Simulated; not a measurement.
# KF (Carobbiite): a sound gap and some common mistakes

Aim: a reference run on KF (Carobbiite), then inputs with one mistake each.

Program: an electronic-structure code. Level of theory: DFT, PBE, plane waves, PAW; PAW set soft_1. Results are calculated unless marked as measured.

## (1) Set-up

Symmetry: Fm-3m, No. 225, cubic system. Conventional cell: a = 5.344 Å, b = 5.344 Å, c = 5.344 Å, α = 90.00°, β = 90.00°, γ = 90.00°. Nearest to K lie 6 F at 2.67 Å. F has 6 K at 2.67 Å nearest. Farther neighbours and most contacts between anions are not listed.

As a file:

```cif
data_structure
_symmetry_space_group_name_H-M 'P 1'
_symmetry_Int_Tables_number 1
_cell_length_a 3.7786
_cell_length_b 3.7786
_cell_length_c 3.7786
_cell_angle_alpha 60.000
_cell_angle_beta 60.000
_cell_angle_gamma 60.000
_cell_volume 38.15
loop_
_atom_site_label
_atom_site_type_symbol
_atom_site_fract_x
_atom_site_fract_y
_atom_site_fract_z
_atom_site_occupancy
K1 K 0.00000 0.00000 0.00000 1
F2 F 0.50000 0.50000 0.50000 1
```

The cell and positions come from the Crystallography Open Database and are kept as given unless a step says otherwise.

## (2) The sound run: PBE bands

Levels along a band path, at the cheap level, show where the edges lie and whether the meshes to come will hold them.

input.yaml reads:

```yaml
crystal:
  lattice:
    - [0.0, 2.67185, 2.67185]
    - [2.67185, 0.0, 2.67185]
    - [2.67185, 2.67185, 0.0]
  atoms:
    - { symbol: K, position: [0.0, 0.0, 0.0] }
    - { symbol: F, position: [0.5, 0.5, 0.5] }
kpoints:
  mp_grid: { grid: [8, 8, 8] }
  band_path:
    path:
      - [[0.0, 0.0, 0.0], [0.5, 0.0, 0.5], [0.625, 0.25, 0.625]]
      - [[0.375, 0.375, 0.75], [0.0, 0.0, 0.0], [0.5, 0.5, 0.5], [0.5, 0.25, 0.75], [0.5, 0.0, 0.5]]
    npoints: 10
hamiltonian:
  xc: pbe
  pseudopotentials: { kind: paw, paw: { folder: soft_1 } }
scf:
  occupations: { method: fermi_dirac, width: 0.02 }
  n_extra_bands: 4
output:
  eigenvalues: true
```

On the command line:

```bash
$ dft run input.yaml --threads 24 --pin off --max-ram 82944MiB --backend cuda --events-out ev --progress --plain --runs-dir out --devices 1 --max-vram 78GiB
```

Numbers of over 12 decimals in the logs are rounded to 6 here.

Log:

```text
scf.n_extra_bands = 4 over 8 filled bands (N_el = 16.0): the run solves 12 bands
GPUs: using 1 of 1 available (devices: 1).
Engine: dft, aarch64-unknown-linux-gnu
Pseudopotentials: kind: paw
Pseudopotential: K, paw, valence charge 9, recommended cutoff 420 eV (normal), soft_1/K.paw
Pseudopotential: F, paw, valence charge 7, recommended cutoff 420 eV (normal), soft_1/F.paw
Functional definition: PBE
  parameter kappa = 0.804
  parameter beta = 0.066725
  exchange = pbe_x(kappa = kappa, mu = beta*pi^2/3)
  correlation = pbe_c(beta = beta)
device memory: the entry about to start is reckoned to put 0.7 GiB on a device that reports 182.4 GiB free (of which the cap on the GPU budget leaves the run 78.0 GiB)
GPU FFT provider: cuFFT
GPU libraries: cuBLAS 13.8.1, cuFFT 12.4.0, cuSOLVER 12.3.2
GPU matrix products: emulated (plane waves: as basis.precision tells), large ones in fixed point in workspaces of 1.00 GiB
Crystal: 2 atoms, lattice volume = 38.148 Å³
Basis set: ecut = 420 eV, 725 PW (Γ)
Bands: 12, of which v1, the nominal top of the filled ones, is band 8 counted from 1 (7 counted from 0)
Symmetry: 48 space group operations
Space group: Fm-3m (ITA 225), of the structure as read, at distance tolerance 3.4e-5 Å
k-points: 29 of 512
Non-local potential: K, projectors of the file, l = 0: 3, l = 1: 2, l = 2: 2
Non-local potential: F, projectors of the file, l = 0: 2, l = 1: 2, l = 2: 1
PAW form: soft (Blöchl's): semilocal exchange-correlation on the pseudo side does not see the compensation charge
PAW one-centre angular grid: K, 110 points (default); XC on 64 Gauss nodes
PAW one-centre angular grid: F, 110 points (default); XC on 64 Gauss nodes
Initial density: superposition of atomic densities (chi_scale 0.1, normalization cell, long waves kept (reshape's long-wave potential 0.00 eV rms))
Initial wavefunctions: pseudopotential atomic-orbital guess
GPU buffer pool allocated for 19683 grid points (all kernels)
GPU transforms: local potential and band sums: pruned to the plane-wave sphere, on 25×25×25
Functional: x = pbe(κ = 0.804, μ = 0.219515), c = pbe(β = 0.066725)
SCF iter   1: F=—  HF=-2351.883716 eV  |F-HF|=—  |Δ(HF+E_count)|=         —  Δρ=1.97e-1  dr2=1.28e1  ethr=3.10e-3  ⟨swp⟩=6.8  Hψ=2423  notcnv=0
preconditioner: auto → none  [insulator: Δε(μ)=2.264 eV  Ē_g=15.953 eV  σ=0.020 eV  W_gap=1.00  n_scr=14 (ndim 8)  ℏωp=22.5 eV  f_vac=0.000  D(μ)=0.00/eV (n_scr^D=0)  ε∞_Penn≈3.0]
SCF iter   2: F=—  HF=-2348.878973 eV  |F-HF|=—  |Δ(HF+E_count)|=    3.00e0  Δρ=2.74e-2  dr2=3.56e-1  ethr=3.10e-3  ⟨swp⟩=3.2  Hψ=1037  notcnv=0
SCF iter   3: F=—  HF=-2348.803159 eV  |F-HF|=—  |Δ(HF+E_count)|=   7.58e-2  Δρ=9.18e-3  dr2=2.38e-2  ethr=2.23e-3  ⟨swp⟩=2.6  Hψ=556  notcnv=0
SCF iter   4: F=—  HF=-2348.801728 eV  |F-HF|=—  |Δ(HF+E_count)|=   1.43e-3  Δρ=3.09e-3  dr2=3.18e-3  ethr=1.49e-4  ⟨swp⟩=2.7  Hψ=579  notcnv=0
SCF iter   5: F=—  HF=-2348.800911 eV  |F-HF|=—  |Δ(HF+E_count)|=   8.16e-4  Δρ=1.23e-3  dr2=6.20e-4  ethr=1.99e-5  ⟨swp⟩=2.8  Hψ=526  notcnv=0
SCF iter   6: F=—  HF=-2348.800759 eV  |F-HF|=—  |Δ(HF+E_count)|=   1.52e-4  Δρ=3.99e-4  dr2=6.91e-5  ethr=3.87e-6  ⟨swp⟩=2.0  Hψ=399  notcnv=0
SCF iter   7: F=—  HF=-2348.800742 eV  |F-HF|=—  |Δ(HF+E_count)|=   1.77e-5  Δρ=2.80e-5  dr2=4.73e-7  ethr=4.32e-7  ⟨swp⟩=2.0  Hψ=476  notcnv=0
SCF iter   8: F=-2348.800741 eV  HF=-2348.800741 eV  |F-HF|=2.47e-8  |Δ(HF+E_count)|=   6.64e-8  Δρ=8.84e-6  dr2=3.05e-8  ethr=6.25e-10  ⟨swp⟩=3.8  Hψ=1418  notcnv=0
SCF 1 converged in 8 iterations: F = -2348.800741 eV  dr2 = 3.05e-8
[...]
device memory: the entry about to start is reckoned to put 0.7 GiB on a device that reports 181.8 GiB free (of which the cap on the GPU budget leaves the run 78.0 GiB)
NSCF: frozen V_eff on 62 k-points, pencils in batches of 32, up to order 56
SCF converged after 8 iterations
Free energy (F): -2348.800741 eV
Harris-Foulkes:  -2348.800741 eV  (|F-HF|=2.47e-8)
Internal energy: -2348.800741 eV  (E = F + TS)
E sigma→0 (E₀):  -2348.800741 eV
Fermi energy:    4.569067 eV
--- Per-component energies (eV) ---
  E_band       = -125.310044
  E_kinetic    = 454.183313
  E_local      = -1116.489691  (includes V_loc(G=0)·N_el)
  E_nonlocal   = 99.668119
  E_hartree    = 402.680935
  E_xc         = -213.930443
  E_vxc        = -266.065571  (∫ρ·V_xc dr)
  E_paw        = -986.851735  (= ΣΔE_a)
  E_vpaw       = -101.963154  (= ΣTr[D̂ρ^β])
  E_aug_tail   = 0.000699  (compensation charges beyond the density's cutoff)
  E_ewald      = -988.061939
  E_smearing   = -0.000000  (= −TS)
  E_closure    = -0.000000  (closes the sum)
  Σ components = -2348.800741   (vs F -2348.800741, Δ=0.00e0)
--- Band table (eV; the first three rows and the last of 29) ---
  k-point 0: bands = [... 4 lower, -7.9215, 1.4511, 1.4511, 1.4511, 7.6334, 12.1281, 12.1281, 12.1281]
  k-point 1: bands = [... 4 lower, -7.9270, 1.3116, 1.3984, 1.3984, 8.0657, 11.8832, 12.3336, 12.3336]
  k-point 2: bands = [... 4 lower, -7.9400, 1.0159, 1.2740, 1.2740, 9.1437, 11.5450, 12.8407, 12.8407]
  k-point 28: bands = [... 4 lower, -8.0089, 1.0480, 1.2888, 1.2888, 11.1900, 11.1900, 12.6424, 14.7919]
```

Elapsed: 1.6 s, on 1 × NVIDIA GB200 (shared by 2 runs) with 24 threads of Arm Neoverse V2, shared host; peak memory 0.95 GiB; 1.9 s of CPU time.

This step gave:

| Item | Value |
| --- | --- |
| filled bands | 8 |
| gap | 6.182 eV |
| valence top at | Γ |
| conduction bottom at | Γ |
| least direct gap | 6.182 eV |

The gap is direct, at Γ.

## (3) Faulty input 1

input.yaml, the sections that differ from step 2:

```yaml
kpoints:
  mp_grid: { grid: [8, 8, 8] }
hamiltonian:
  xc: hse
  pseudopotentials: { kind: paw, paw: { folder: soft_1 } }
scf:
  occupations: { method: fixed }
  n_extra_bands: 4
# crystal, output: as in step 2
```

Log:

```text
Error: YAML parse error: error: line 12 column 7: hamiltonian.xc: unknown variant `hse`, expected one of `lda`, `lda-pw`, `pw92`, `pbe`, `pbesol`, `rpbe`, `revpbe`, `blyp`, `pbe0`, `revpbe0`, `b3lyp`, `b3lyp5`, `hse06`, `wpbeh`, `hiss`, `lc_wpbe`, `cam_b3lyp`, `hf`, `r2scan`, `r2scanh`, `r2scan0`, `r2scan50`
  --> <input>:12:7
   |
10 |   mp_grid: { grid: [8, 8, 8] }
11 | hamiltonian:
12 |   xc: hse
   |       ^ hamiltonian.xc: unknown variant `hse`, expected one of `lda`, `lda-pw`, `pw92`, `pbe`, `pbesol`, `rpbe`, `revpbe`, `blyp`, `pbe0`, `revpbe0`, `b3lyp`, `b3lyp5`, `hse06`, `wpbeh`, `hiss`, `lc_wpbe`, `cam_b3lyp`, `hf`, `r2scan`, `r2scanh`, `r2scan0`, `r2scan50`
13 |   pseudopotentials: { kind: paw, paw: { folder: soft_1 } }
14 | scf:
   |
```

The job ended after 0.02 s (24 threads; peak memory 0.018 GiB).

Question: What is the fault?

The run ended with an error.

The program's message: “Error: YAML parse error: error: line 12 column 7: hamiltonian.xc: unknown variant `hse`, expected one of `lda`, `lda-pw`, `pw92`, `pbe`, `pbesol`, `rpbe`, `revpbe`, `blyp`, `pbe0`, `revpbe0`, `b3lyp`, …”

The fault: a key or word of another program. The word belongs to another program; here the wavefunction cutoff is basis.ecutwfc, the mesh kpoints.mp_grid and the screened hybrid hse06.

## (4) Faulty input 2

input.yaml, the sections that differ from step 3:

```yaml
kpoints:
  mp_grid: { grid: [1, 1, 1] }
hamiltonian:
  xc: pbe
  pseudopotentials: { kind: paw, paw: { folder: soft_1 } }
scf:
  occupations: { method: fermi_dirac, width: 0.02 }
  n_extra_bands: 4
# crystal, output: as in step 3
```

Log:

```text
[...]
GPUs: using 1 of 1 available (devices: 1).
[...]
GPU FFT provider: cuFFT
GPU libraries: cuBLAS 13.8.1, cuFFT 12.4.0, cuSOLVER 12.3.2
[...]
Crystal: 2 atoms, lattice volume = 38.148 Å³
Basis set: ecut = 420 eV, 725 PW (Γ)
Bands: 12, of which v1, the nominal top of the filled ones, is band 8 counted from 1 (7 counted from 0)
Symmetry: 48 space group operations
[...]
k-points: 1
[...]
GPU buffer pool allocated for 19683 grid points (all kernels)
[...]
SCF iter   1: F=—  HF=-2347.019409 eV  |F-HF|=—  |Δ(HF+E_count)|=         —  Δρ=1.07e-1  dr2=3.56e0  ethr=3.10e-3  ⟨swp⟩=5.0  Hψ=69  notcnv=0
[...]
SCF iter   7: F=-2345.839874 eV  HF=-2345.839874 eV  |F-HF|=6.97e-10  |Δ(HF+E_count)|=   1.56e-7  Δρ=2.34e-6  dr2=1.04e-9  ethr=6.25e-10  ⟨swp⟩=4.0  Hψ=56  notcnv=0
SCF 1 converged in 7 iterations: F = -2345.839874 eV  dr2 = 1.04e-9
[...]
SCF converged after 7 iterations
Free energy (F): -2345.839874 eV
[...]
Internal energy: -2345.839874 eV  (E = F + TS)
E sigma→0 (E₀):  -2345.839874 eV
Fermi energy:    5.340862 eV
[...]
--- Band table (eV) ---
  k-point 0: bands = [... 4 lower, -7.7906, 2.9094, 2.9094, 2.9094, 7.7504, 12.1864, 12.1864, 12.1864]
```

It took 0.94 s on 1 × NVIDIA GB200 (shared by 2 runs) with 24 threads; peak memory 0.83 GiB; 1.1 s of CPU time.

It printed:

- Fermi energy: 5.341 eV
- gap: 4.841 eV
- least direct gap: 4.841 eV

Q: What is wrong here?

The run ended normally, though the input holds a fault or crude settings.

The fault: gap read at the zone centre alone. One k point gives a poor density, and only the levels at Γ. The gap by band count reads 4.84 eV against 6.18 eV.

## (5) Faulty input 3

input.yaml, the sections that differ from step 4:

```yaml
kpoints:
  mp_grid: { grid: [8, 8, 8] }
  band_path:
    path:
      - [0.0, 0.0, 0.0]
      - [0.5, 0.0, 0.5]
      - [0.625, 0.25, 0.625]
      - [0.375, 0.375, 0.75]
      - [0.5, 0.5, 0.5]
      - [0.5, 0.25, 0.75]
    npoints: 1
scf:
  occupations: { method: fermi_dirac, width: 0.02 }
  n_extra_bands: 4
  max_iter: 60
basis:
  ecutwfc: 60
# crystal, hamiltonian, output: as in step 4
```

Log:

```text
Warning: basis.ecutwfc = 60 eV is below the records' recommended 420 eV, and the density's cutoff is lower with it unless basis.ecutrho_ratio is high enough to keep the records' density cutoff: compare with a run at a higher cutoff
Warning: basis.ecutrho_ratio 4 (ecutrho = 240 eV, dense FFT grid 10×10×10): the grid does not resolve the core-correction charge of K (measure 1.33 e/Å^2.5), F (0.47); warned from 0.08. The energy and each atom's force then go with where the atoms sit on the grid: [figures from the program's tests cut] If this deck is also warned that a cutoff or its ratio is below what is recommended, mend that before anything below [...]
[...]
GPUs: using 1 of 1 available (devices: 1).
[...]
GPU FFT provider: cuFFT
GPU libraries: cuBLAS 13.8.1, cuFFT 12.4.0, cuSOLVER 12.3.2
[...]
Crystal: 2 atoms, lattice volume = 38.148 Å³
Basis set: ecut = 60 eV, 51 PW (Γ)
Bands: 12, of which v1, the nominal top of the filled ones, is band 8 counted from 1 (7 counted from 0)
Symmetry: 48 space group operations
[...]
k-points: 29 of 512
[...]
GPU buffer pool allocated for 1000 grid points (all kernels)
GPU transforms: local potential and band sums: the whole-box path, slower on large boxes, on 9×9×9 (no pruned transform is built for box sides of 9 points)
[...]
SCF iter   1: F=—  HF=-2220.053884 eV  |F-HF|=—  |Δ(HF+E_count)|=         —  Δρ=8.74e-1  dr2=2.32e2  ethr=3.10e-3  ⟨swp⟩=3.0  Hψ=2233  notcnv=0
[...]
SCF iter   7: F=-2081.853647 eV  HF=-2081.853647 eV  |F-HF|=1.46e-11  |Δ(HF+E_count)|=   5.14e-9  Δρ=2.09e-7  dr2=7.38e-12  ethr=5.13e-11  ⟨swp⟩=1.0  Hψ=976  notcnv=0
SCF 1 converged in 7 iterations: F = -2081.853647 eV  dr2 = 7.38e-12
[...]
NSCF: frozen V_eff on 6 k-points
SCF converged after 7 iterations
Free energy (F): -2081.853647 eV
[...]
Internal energy: -2081.853647 eV  (E = F + TS)
E sigma→0 (E₀):  -2081.853647 eV
Fermi energy:    7.474093 eV
[...]
--- Band table (eV; the first three rows and the last of 29) ---
  k-point 0: bands = [... 4 lower, -10.1048, 3.3596, 3.3596, 3.3596, 8.7641, 15.6510, 15.6510, 15.6510]
  k-point 1: bands = [... 4 lower, -4.8588, 4.0961, 4.1544, 4.1544, 9.5114, 16.3092, 16.8823, 16.8823]
  k-point 2: bands = [... 4 lower, -5.4717, 2.6818, 2.6818, 3.6083, 10.9646, 16.3517, 17.4729, 17.4729]
  k-point 28: bands = [... 4 lower, -6.7943, 2.2122, 3.3774, 3.3774, 15.0379, 15.7634, 15.7634, 16.1268]
```

Wall time 1.2 s (1 × NVIDIA GB200 (shared by 2 runs) with 24 threads); peak memory 0.97 GiB; 1.5 s of CPU time.

It printed:

```
Fermi energy     : 7.474 eV
gap              : 2.630 eV
least direct gap : 5.357 eV
```

**Question.** What is wrong here?

The run ended normally, though the input holds a fault or crude settings.

The fault: cutoff far too low. The basis can't hold the pseudo-orbitals, so levels and energy are far off. The gap by band count reads 2.63 eV against 6.18 eV.

## (6) Faulty input 4

input.yaml, as its differences from that of step 5:

```diff
@@ -23,8 +23,5 @@
 scf:
-  occupations: { method: fermi_dirac, width: 0.02 }
-  n_extra_bands: 4
-  max_iter: 60
+  occupations: { method: fermi_dirac, width: 1.0 }
+  n_extra_bands: 12
 output:
   eigenvalues: true
-basis:
-  ecutwfc: 60
```

Log:

```text
[...]
GPUs: using 1 of 1 available (devices: 1).
[...]
GPU FFT provider: cuFFT
GPU libraries: cuBLAS 13.8.1, cuFFT 12.4.0, cuSOLVER 12.3.2
[...]
Crystal: 2 atoms, lattice volume = 38.148 Å³
Basis set: ecut = 420 eV, 725 PW (Γ)
Bands: 20, of which v1, the nominal top of the filled ones, is band 8 counted from 1 (7 counted from 0)
Symmetry: 48 space group operations
[...]
k-points: 29 of 512
[...]
GPU buffer pool allocated for 19683 grid points (all kernels)
[...]
SCF iter   1: F=—  HF=-2352.508867 eV  |F-HF|=—  |Δ(HF+E_count)|=         —  Δρ=2.20e-1  dr2=1.70e1  ethr=3.10e-3  ⟨swp⟩=7.1  Hψ=3397  notcnv=0
[...]
SCF iter   8: F=-2348.897740 eV  HF=-2348.897740 eV  |F-HF|=5.51e-9  |Δ(HF+E_count)|=   4.95e-8  Δρ=4.18e-6  dr2=6.50e-9  ethr=6.25e-10  ⟨swp⟩=2.9  Hψ=1696  notcnv=0
SCF 1 converged in 8 iterations: F = -2348.897740 eV  dr2 = 6.50e-9
[...]
SCF converged after 8 iterations
Free energy (F): -2348.897740 eV
[...]
Internal energy: -2348.379290 eV  (E = F + TS)
E sigma→0 (E₀):  -2348.638515 eV
Entropy (-TS):   -0.518450 eV (-259.225 meV/atom)
Fermi energy:    5.871105 eV
[...]
--- Band table (eV; the first three rows and the last of 29) ---
  k-point 0: bands = [... 4 lower, -7.8836, 1.2953, 1.2953, 1.2953, 7.5715, 12.1308, 12.1308, 12.1308, ... 8 higher]
  k-point 1: bands = [... 4 lower, -7.8889, 1.1591, 1.2436, 1.2436, 8.0010, 11.8731, 12.3368, 12.3368, ... 8 higher]
  k-point 2: bands = [... 4 lower, -7.9018, 0.8698, 1.1215, 1.1215, 9.0732, 11.5152, 12.8440, 12.8440, ... 8 higher]
  k-point 28: bands = [... 4 lower, -7.9720, 0.8995, 1.1422, 1.1422, 11.1404, 11.1404, 12.6369, 14.7802, ... 8 higher]
```

Wall time 1.4 s (1 × NVIDIA GB200 (shared by 2 runs) with 24 threads); peak memory 0.95 GiB.

It printed:

* Fermi energy: 5.871 eV
* gap: 6.276 eV
* least direct gap: 6.276 eV

What is wrong here?

The run ended normally, though the input holds a fault or crude settings.

The fault: smearing of electronvolts. Such a width moves electrons across the gap and changes the density. The gap by band count reads 6.28 eV against 6.18 eV.

## (7) Outcome

| Item | Value |
| --- | --- |
| sound run | gap 6.18 eV |
| a key or word of another program | refused |
| gap read at the zone centre alone | converged, gap 4.84 eV |
| cutoff far too low | converged, gap 2.63 eV |
| smearing of electronvolts | converged, gap 6.28 eV |

3 of the 4 faulty inputs ran to the end and printed a gap: a normal exit is no proof of a sound input, and warnings, forces and pressure in the log are worth a look.

[Paths, hosts, dates, memory and timing lines, banners, echoed tables and standing remarks are left out of the program output.]

[Logs are printed without paths, hosts, clocks, repeated set-up lines and the standing remarks that a program may print on its own settings, such as how far it seeks lower states.]

[Runs of the session that timed out or met a known fault of the program may be left out.]

[Cells called generated may have been cut or substituted from an entry of the Crystallography Open Database or the Materials Project.]

[Hosts, paths, dates, database ids (printed as entryN), source tags and the programs' standing remarks are cut or masked in the printed files.]
